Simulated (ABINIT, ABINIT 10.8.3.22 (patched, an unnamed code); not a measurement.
## Converging GW for Ba2H3I (P-3m1) in ABINIT

Wanted: a converged G0W0 gap of Ba2H3I (P-3m1), or an estimate of the limit.

Calculated with ABINIT 10.8.3.22 (patched build); LDA and many-body steps on it, plane waves.

## 1. The structure

Symmetry: P-3m1, No. 164, trigonal system. Conventional cell: a = 4.536 Å, b = 4.536 Å, c = 8.120 Å, α = 90.00°, β = 90.00°, γ = 120.00°. Ba has 7 H at 2.64 to 3.02 Å and 3 I at 3.66 Å nearest. Nearest to H lie 4 Ba at 2.64 to 2.67 Å. Nearest to H lie 6 H at 2.87 Å and 6 Ba at 3.02 Å. Nearest to I lie 6 Ba at 3.66 Å. Farther neighbours and most contacts between anions are not listed.

The cell and positions are those that the Materials Project relaxed with its own functionals (PBE, PBE+U or r2SCAN), kept fixed. Spin-orbit coupling is left out unless a step names it.

## 2. Empty states on the mesh, 3×3×1 mesh, 274 bands

This step: ABINIT 10.8.3.22 (patched build); DFT, LDA, plane waves, norm-conserving pseudopotentials.

The sums over transitions need many empty states on a uniform mesh; this step solves for them.

File run.abi:

```
acell 3*1.0 Angstrom
rprim 
  4.536403231722 0.000000000020 0.000000000000
  -2.268201615878 3.928640440471 0.000000000000
  0.000000000000 0.000000000000 8.119554120000
ntypat 3
znucl 56 1 53
natom 6
typat 1 1 2 2 2 3
xred 
  0.666666666667 0.333333333333 0.684719380000
  0.333333333333 0.666666666667 0.315280620000
  0.666666666667 0.333333333333 0.356100520000
  0.333333333333 0.666666666667 0.643899480000
  0.000000000000 0.000000000000 0.500000000000
  0.000000000000 0.000000000000 0.000000000000
pp_dirpath "pseudos"
pseudos "Ba.upf, H.upf, I.upf"
ecut 31
ngkpt 3 3 1
nshiftk 1
shiftk 0 0 0
kptopt 1
chksymbreak 0
iscf -2
irdden 1
istwfk *1
nband 274
nbdbuf 24
tolwfr 1e-09
nstep 60
prtvol 0
indata_prefix "in"
outdata_prefix "out"
tmpdata_prefix "tmp"
```

The run is started by

```
abinit run.abi > log
```

Numbers of over 12 decimals in the logs are rounded to 6 here.

The log of the run:

```text
.Version 10.8.3.22 of ABINIT. v10.8.2 released Aug 2026.

 Symmetries : space group P-3 m 1 (#164); Bravais hP (primitive hexag.)
[... echo of the input left out ...]
== DATASET  1 ==================================================================
-   mpi_nproc: 1, omp_nthreads: -1 (-1 if OMP is not activated)

--- !DatasetInfo
iteration_state: {dtset: 1, }
dimensions: {natom: 6, nkpt: 3, mband: 274, nsppol: 1, nspinor: 1, nspden: 1, mpw: 8061, }
cutoff_energies: {ecut:  31.0, pawecutdg:  -1.0, }
[...]
2.87053    2.87053    2.88681    2.88681    2.88685    2.89610    2.91121    2.91121
   2.92217    2.92217    2.92807    2.95177    2.95191    2.95536    2.95554    2.97424
   2.97477    3.00236
 prteigrs : prtvol=0 or 1, do not print more k-points.

== END DATASET(S) ==============================================================
================================================================================

 -outvars: echo values of variables after computation  --------
            nband         274
             nkpt           3
          spgroup         164
 [... the other variables as echoed above ...]

 Calculation completed.
```

Run time: 4 min. Hardware: 1 MPI rank of Arm Neoverse V2, shared host; peak memory 0.2 GiB.

This step gave:

```
gap                                                           : 2.309 eV
k of the valence top                                          : 0, 0, 0
k of the conduction bottom                                    : 0.3333, 0.3333, 0
least direct gap                                              : 2.472 eV
k points computed                                             : 3
lowest point of the top converged band, above the valence top : 71.5978 eV
```

On this mesh the gap is 2.309 eV.

The density comes from a self-consistent run that is not shown.

## 3. Screening, 3×3×1 mesh, 44 bands, screening to 62.6 eV

The RPA dielectric matrix is built and inverted for each q.

This step: RPA screening on LDA, plane waves, norm-conserving pseudopotentials.

run.abi: that of step 2 with these lines changed.

```diff
@@ -24,10 +24,11 @@
 chksymbreak 0
-iscf -2
-irdden 1
 istwfk *1
-nband 274
-nbdbuf 24
-tolwfr 1e-09
-nstep 60
-prtvol 0
+occopt 1
+irdwfk 1
+optdriver 3
+nband 44
+ecuteps 2.3
+inclvkb 2
+awtr 1
+symchi 1
 indata_prefix "in"
```

The run is started by

```
abinit run.abi > log
```

The log of the run:

```text
.Version 10.8.3.22 of ABINIT. v10.8.2 released Aug 2026.

 Symmetries : space group P-3 m 1 (#164); Bravais hP (primitive hexag.)
[... echo of the input left out ...]
== DATASET  1 ==================================================================
-   mpi_nproc: 1, omp_nthreads: -1 (-1 if OMP is not activated)

--- !DatasetInfo
iteration_state: {dtset: 1, }
dimensions: {natom: 6, nkpt: 3, mband: 44, nsppol: 1, nspinor: 1, nspden: 1, mpw: 8061, }
cutoff_energies: {ecut:  31.0, pawecutdg:  -1.0, }
electrons: {nelect:   3.00000000E+01, charge:   0.00000000E+00, occopt:   1.00000000E+00, tsmear:   1.00000000E-02, }

 SCREENING: Calculation of the susceptibility and dielectric matrices

 Based on a program developped by R.W. Godby, V. Olevano, G. Onida, and L. Reining.
 Incorporated in ABINIT by V. Olevano, G.-M. Rignanese, and M. Torrent.
.Using double precision arithmetic ; gwpc =  8

[... cell and pseudopotentials left out ...]
--------------------------------------------------------------------------------

 ==== K-mesh for the wavefunctions ====
 Number of points in the irreducible wedge :     3
[... list of points left out ...]
 Together with 12 symmetry operations and time-reversal symmetry
 yields     9 points in the full Brillouin Zone.

 ==== Q-mesh for the screening function ====
 Number of points in the irreducible wedge :     3
[... list of points left out ...]
 Together with 12 symmetry operations and time-reversal symmetry
 yields     9 points in the full Brillouin Zone.

 setmesh: FFT mesh size selected  =    24x   24x   50
          total number of points  =        28800

 vcoul_init : cutoff-mode = AUXILIARY_FUNCTION
 q-points for optical limit:   1
     1)      0.000010    0.000020    0.000030

- screening: taking advantage of time-reversal symmetry
- Maximum band index for partially occupied states nbvw = 15
- Remaining bands to be divided among processors   nbcw = 29
- Number of bands treated by each node ~29

 Number of electrons calculated from density =   30.0000; Expected =   30.0000
 average of density, n =  0.030721
 r_s =    1.9807
 omega_plasma =   16.9073 [eV]

 calculating chi0 at frequencies [eV] :
  1    0.000000E+00    0.000000E+00
  2    0.000000E+00    1.690732E+01

--------------------------------------------------------------------------------
  q-point number  1        q = ( 0.000000, 0.000000, 0.000000) [r.l.u.]
--------------------------------------------------------------------------------
[... chi0 elements left out ...]
 For q-point:  0.000010 0.000020 0.000030
  dielectric constant =   4.9287
  dielectric constant without local fields =   5.6280

  Average fulfillment of the sum rule on Im[epsilon] for q-point    1 :     54.74  [%]
[... wings left out ...]
  q-point number  2        q = ( 0.333333, 0.000000, 0.000000) [r.l.u.]
--------------------------------------------------------------------------------
[... chi0 elements left out ...]
  Average fulfillment of the sum rule on Im[epsilon] for q-point    2 :     64.65  [%]

 [... 1 further q-points ...]
```

Elapsed: 9.2 s, on 1 MPI rank; peak memory 0.24 GiB.

Numbers from this step:

```
ε∞ with local fields, on this mesh, along the program's q direction : 4.929
the same without local fields                                       : 5.628
plasma frequency                                                    : 16.91 eV
plane waves in the screening matrix                                 : 149
```

Local fields lower ε∞ by 12 %. On a Γ-centred mesh this coarse the value itself is usually too large, while a short band sum pulls it down.

## 4. 44 bands, 62.6 eV

The self-energy is evaluated for the states that the input lists, and the levels follow from it, in one-shot runs by the linearised quasiparticle equation.

This step: G0W0 on LDA, plane waves, norm-conserving pseudopotentials.

run.abi: that of step 3 with these lines changed.

```diff
@@ -27,8 +27,17 @@
 irdwfk 1
-optdriver 3
+optdriver 4
 nband 44
+gwcalctyp 0
+ecutsigx 31
+symsigma 1
+nkptgw 2
+kptgw 
+  0.0000000000 0.0000000000 0.0000000000
+  0.3333333333 0.3333333333 0.0000000000
+bdgw 
+  14 18
+  14 17
 ecuteps 2.3
-inclvkb 2
-awtr 1
-symchi 1
+irdscr 1
+ppmodel 1
 indata_prefix "in"
```

The run is started by

```
abinit run.abi > log
```

The log of the run:

```text
.Version 10.8.3.22 of ABINIT. v10.8.2 released Aug 2026.

 Symmetries : space group P-3 m 1 (#164); Bravais hP (primitive hexag.)
[... echo of the input left out ...]
== DATASET  1 ==================================================================
-   mpi_nproc: 1, omp_nthreads: -1 (-1 if OMP is not activated)

--- !DatasetInfo
iteration_state: {dtset: 1, }
dimensions: {natom: 6, nkpt: 3, mband: 44, nsppol: 1, nspinor: 1, nspden: 1, mpw: 8061, }
cutoff_energies: {ecut:  31.0, pawecutdg:  -1.0, }
electrons: {nelect:   3.00000000E+01, charge:   0.00000000E+00, occopt:   1.00000000E+00, tsmear:   1.00000000E-02, }

 SIGMA: Calculation of the GW corrections

 Based on a program developped by R.W. Godby, V. Olevano, G. Onida, and L. Reining.
 Incorporated in ABINIT by V. Olevano, G.-M. Rignanese, and M. Torrent.
.Using double precision arithmetic ; gwpc =  8

[... cell and pseudopotentials left out ...]
--------------------------------------------------------------------------------

 ==== K-mesh for the wavefunctions ====
 Number of points in the irreducible wedge :     3
[... list of points left out ...]
 Together with 12 symmetry operations and time-reversal symmetry
 yields     9 points in the full Brillouin Zone.

 ==== Q-mesh for screening function ====
 Number of points in the irreducible wedge :     3
[... list of points left out ...]
 Together with 12 symmetry operations and time-reversal symmetry
 yields     9 points in the full Brillouin Zone.

 vcoul_init : cutoff-mode = AUXILIARY_FUNCTION
 q-points for optical limit:   1
     1)      0.000010    0.000020    0.000030
 setmesh: FFT mesh size selected  =    40x   40x   80
          total number of points  =       128000

 Number of electrons calculated from density =   30.0000; Expected =   30.0000
 average of density, n =  0.030721
 r_s =    1.9807
 omega_plasma =   16.9073 [eV]

 === KS Band Gaps ===
  >>>> For spin  1
   Minimum direct gap =   2.4719 [eV], located at k-point      :   0.0000  0.0000  0.0000
   Fundamental gap    =   2.3089 [eV], Top of valence bands at :   0.0000  0.0000  0.0000
                                       Bottom of conduction at :   0.3333  0.3333  0.0000
 SIGMA fundamental parameters:
 PLASMON POLE MODEL  1
 number of plane-waves for SigmaX                 8055
 number of plane-waves for SigmaC and W            149
 number of plane-waves for wavefunctions          8055
 number of bands                                    44
 number of independent spin polarizations            1
 number of spinorial components                      1
 number of k-points in IBZ                           3
 number of q-points in IBZ                           3
 number of symmetry operations                      12
 number of k-points in BZ                            9
 number of q-points in BZ                            9
 number of frequencies for dSigma/dE                 9
 frequency step for dSigma/dE [eV]                0.25
 number of omega for Sigma on real axis              0
 max omega for Sigma on real axis  [eV]           0.00
 zcut for avoiding poles [eV]                     0.10

 EPSILON^-1 parameters (SCR file):
 dimension of the eps^-1 matrix on file            149
 dimension of the eps^-1 matrix used               149
 number of plane-waves for wavefunctions          8055
 number of bands                                    44
 number of q-points in IBZ                           3
 number of frequencies                               2
 number of real frequencies                          1
 number of imag frequencies                          1

 matrix elements of self-energy operator (all in [eV])

 Perturbative Calculation

--- !SelfEnergy_ee
iteration_state: {dtset: 1, }
kpoint     : [   0.000,    0.000,    0.000, ]
spin       : 1
KS_gap     :    2.472
QP_gap     :    3.982
Delta_QP_KS:    1.510
data: !SigmaeeData |
     Band     E0 <VxcDFT>   SigX SigC(E0)      Z dSigC/dE  Sig(E)    E-E0       E
       14   1.709 -10.744 -13.929   2.882   0.784  -0.276 -10.981  -0.237   1.472
       15   3.886 -10.469 -13.064   2.472   0.784  -0.275 -10.566  -0.097   3.790
       16   6.358  -8.401  -3.923  -2.777   0.831  -0.204  -6.988   1.413   7.771
       17   6.437  -9.533  -4.745  -2.712   0.826  -0.211  -7.818   1.715   8.152
       18   6.437  -9.533  -4.745  -2.712   0.826  -0.211  -7.818   1.715   8.152

--- !SelfEnergy_ee
iteration_state: {dtset: 1, }
kpoint     : [   0.333,    0.333,    0.000, ]
spin       : 1
KS_gap     :    4.127
QP_gap     :    5.916
Delta_QP_KS:    1.789
data: !SigmaeeData |
     Band     E0 <VxcDFT>   SigX SigC(E0)      Z dSigC/dE  Sig(E)    E-E0       E
       14   2.068 -10.852 -14.136   2.949   0.780  -0.283 -11.113  -0.261   1.807
       15   2.068 -10.852 -14.136   2.949   0.780  -0.283 -11.113  -0.261   1.807
       16   6.195  -8.824  -4.202  -2.773   0.827  -0.210  -7.296   1.528   7.723
       17   6.195  -8.824  -4.202  -2.773   0.827  -0.210  -7.296   1.528   7.723

== END DATASET(S) ==============================================================
================================================================================

 -outvars: echo values of variables after computation  --------
           etotal      0.0000000000E+00
            nband          44
             nkpt           3
          spgroup         164
 [... the other variables as echoed above ...]

 Calculation completed.
```

Elapsed: 4.5 s, on 1 MPI rank; peak memory 0.22 GiB.

This step gave:

| Item | Value |
| --- | --- |
| G0W0 gap on the points computed | 3.933 eV |
| starting gap on the mesh | 2.309 eV |
| k of the valence top | 0, 0, 0 |
| k of the conduction bottom | 0.3333, 0.3333, 0 |
| Z at the valence top | 0.784 |
| Z at the conduction bottom | 0.827 |
| least direct G0W0 gap on the computed points | 3.981 eV |

The gap on the mesh goes from 2.31 eV to 3.93 eV, a correction of +1.62 eV.

## 5. Screening, 3×3×1 mesh, 110 bands, screening to 114.3 eV

This step: RPA screening on LDA, plane waves, norm-conserving pseudopotentials.

run.abi: that of step 4 with these lines changed.

```diff
@@ -27,17 +27,8 @@
 irdwfk 1
-optdriver 4
-nband 44
-gwcalctyp 0
-ecutsigx 31
-symsigma 1
-nkptgw 2
-kptgw 
-  0.0000000000 0.0000000000 0.0000000000
-  0.3333333333 0.3333333333 0.0000000000
-bdgw 
-  14 18
-  14 17
-ecuteps 2.3
-irdscr 1
-ppmodel 1
+optdriver 3
+nband 110
+ecuteps 4.2
+inclvkb 2
+awtr 1
+symchi 1
 indata_prefix "in"
```

The run is started by

```
abinit run.abi > log
```

The log of the run:

```text
.Version 10.8.3.22 of ABINIT. v10.8.2 released Aug 2026.

 Symmetries : space group P-3 m 1 (#164); Bravais hP (primitive hexag.)
[... echo of the input left out ...]
== DATASET  1 ==================================================================
-   mpi_nproc: 1, omp_nthreads: -1 (-1 if OMP is not activated)

--- !DatasetInfo
iteration_state: {dtset: 1, }
dimensions: {natom: 6, nkpt: 3, mband: 110, nsppol: 1, nspinor: 1, nspden: 1, mpw: 8061, }
cutoff_energies: {ecut:  31.0, pawecutdg:  -1.0, }
electrons: {nelect:   3.00000000E+01, charge:   0.00000000E+00, occopt:   1.00000000E+00, tsmear:   1.00000000E-02, }

 SCREENING: Calculation of the susceptibility and dielectric matrices

 Based on a program developped by R.W. Godby, V. Olevano, G. Onida, and L. Reining.
 Incorporated in ABINIT by V. Olevano, G.-M. Rignanese, and M. Torrent.
.Using double precision arithmetic ; gwpc =  8

[... cell and pseudopotentials left out ...]
--------------------------------------------------------------------------------

 ==== K-mesh for the wavefunctions ====
 Number of points in the irreducible wedge :     3
[... list of points left out ...]
 Together with 12 symmetry operations and time-reversal symmetry
 yields     9 points in the full Brillouin Zone.

 ==== Q-mesh for the screening function ====
 Number of points in the irreducible wedge :     3
[... list of points left out ...]
 Together with 12 symmetry operations and time-reversal symmetry
 yields     9 points in the full Brillouin Zone.

 setmesh: FFT mesh size selected  =    25x   25x   54
          total number of points  =        33750

 vcoul_init : cutoff-mode = AUXILIARY_FUNCTION
 q-points for optical limit:   1
     1)      0.000010    0.000020    0.000030

- screening: taking advantage of time-reversal symmetry
- Maximum band index for partially occupied states nbvw = 15
- Remaining bands to be divided among processors   nbcw = 95
- Number of bands treated by each node ~95

 Number of electrons calculated from density =   30.0000; Expected =   30.0000
 average of density, n =  0.030721
 r_s =    1.9807
 omega_plasma =   16.9073 [eV]

 calculating chi0 at frequencies [eV] :
  1    0.000000E+00    0.000000E+00
  2    0.000000E+00    1.690732E+01

--------------------------------------------------------------------------------
  q-point number  1        q = ( 0.000000, 0.000000, 0.000000) [r.l.u.]
--------------------------------------------------------------------------------
[... chi0 elements left out ...]
 For q-point:  0.000010 0.000020 0.000030
  dielectric constant =   4.9507
  dielectric constant without local fields =   5.6624

  Average fulfillment of the sum rule on Im[epsilon] for q-point    1 :     84.30  [%]
[... wings left out ...]
  q-point number  2        q = ( 0.333333, 0.000000, 0.000000) [r.l.u.]
--------------------------------------------------------------------------------
[... chi0 elements left out ...]
  Average fulfillment of the sum rule on Im[epsilon] for q-point    2 :     88.95  [%]

 [... 1 further q-points ...]
```

It took 29 s on 1 MPI rank; peak memory 0.33 GiB.

This step gave:

```yaml
eps_infinity_with_local_fields_on_this_mesh_along_the_program_s_q_direction: 4.951
the_same_without_local_fields: 5.662
plasma_frequency: 16.91 eV
plane_waves_in_the_screening_matrix: 387
```

(Continued in part 2 of 2.)

[Paths, hosts, dates, memory and timing lines, banners, echoed tables and standing remarks are left out of the program output.]

[Logs are printed without paths, hosts, clocks, repeated set-up lines and the standing remarks that a program may print on its own settings, such as how far it seeks lower states.]

[Runs of the session that timed out or met a known fault of the program may be left out.]

[Hosts, paths, dates, database ids (printed as entryN), source tags and the programs' standing remarks are cut or masked in the printed files.]

[G0W0 gaps are taken among the corrected bands and points alone; a level outside them can change the order at an edge.]

[Where the unnamed code stands beside ABINIT at settings called matched, ABINIT's density can come from a denser mesh and the files from another edition; pairs whose starting gaps differed by over 0.03 eV were left out, so agreement reads better than it is.]
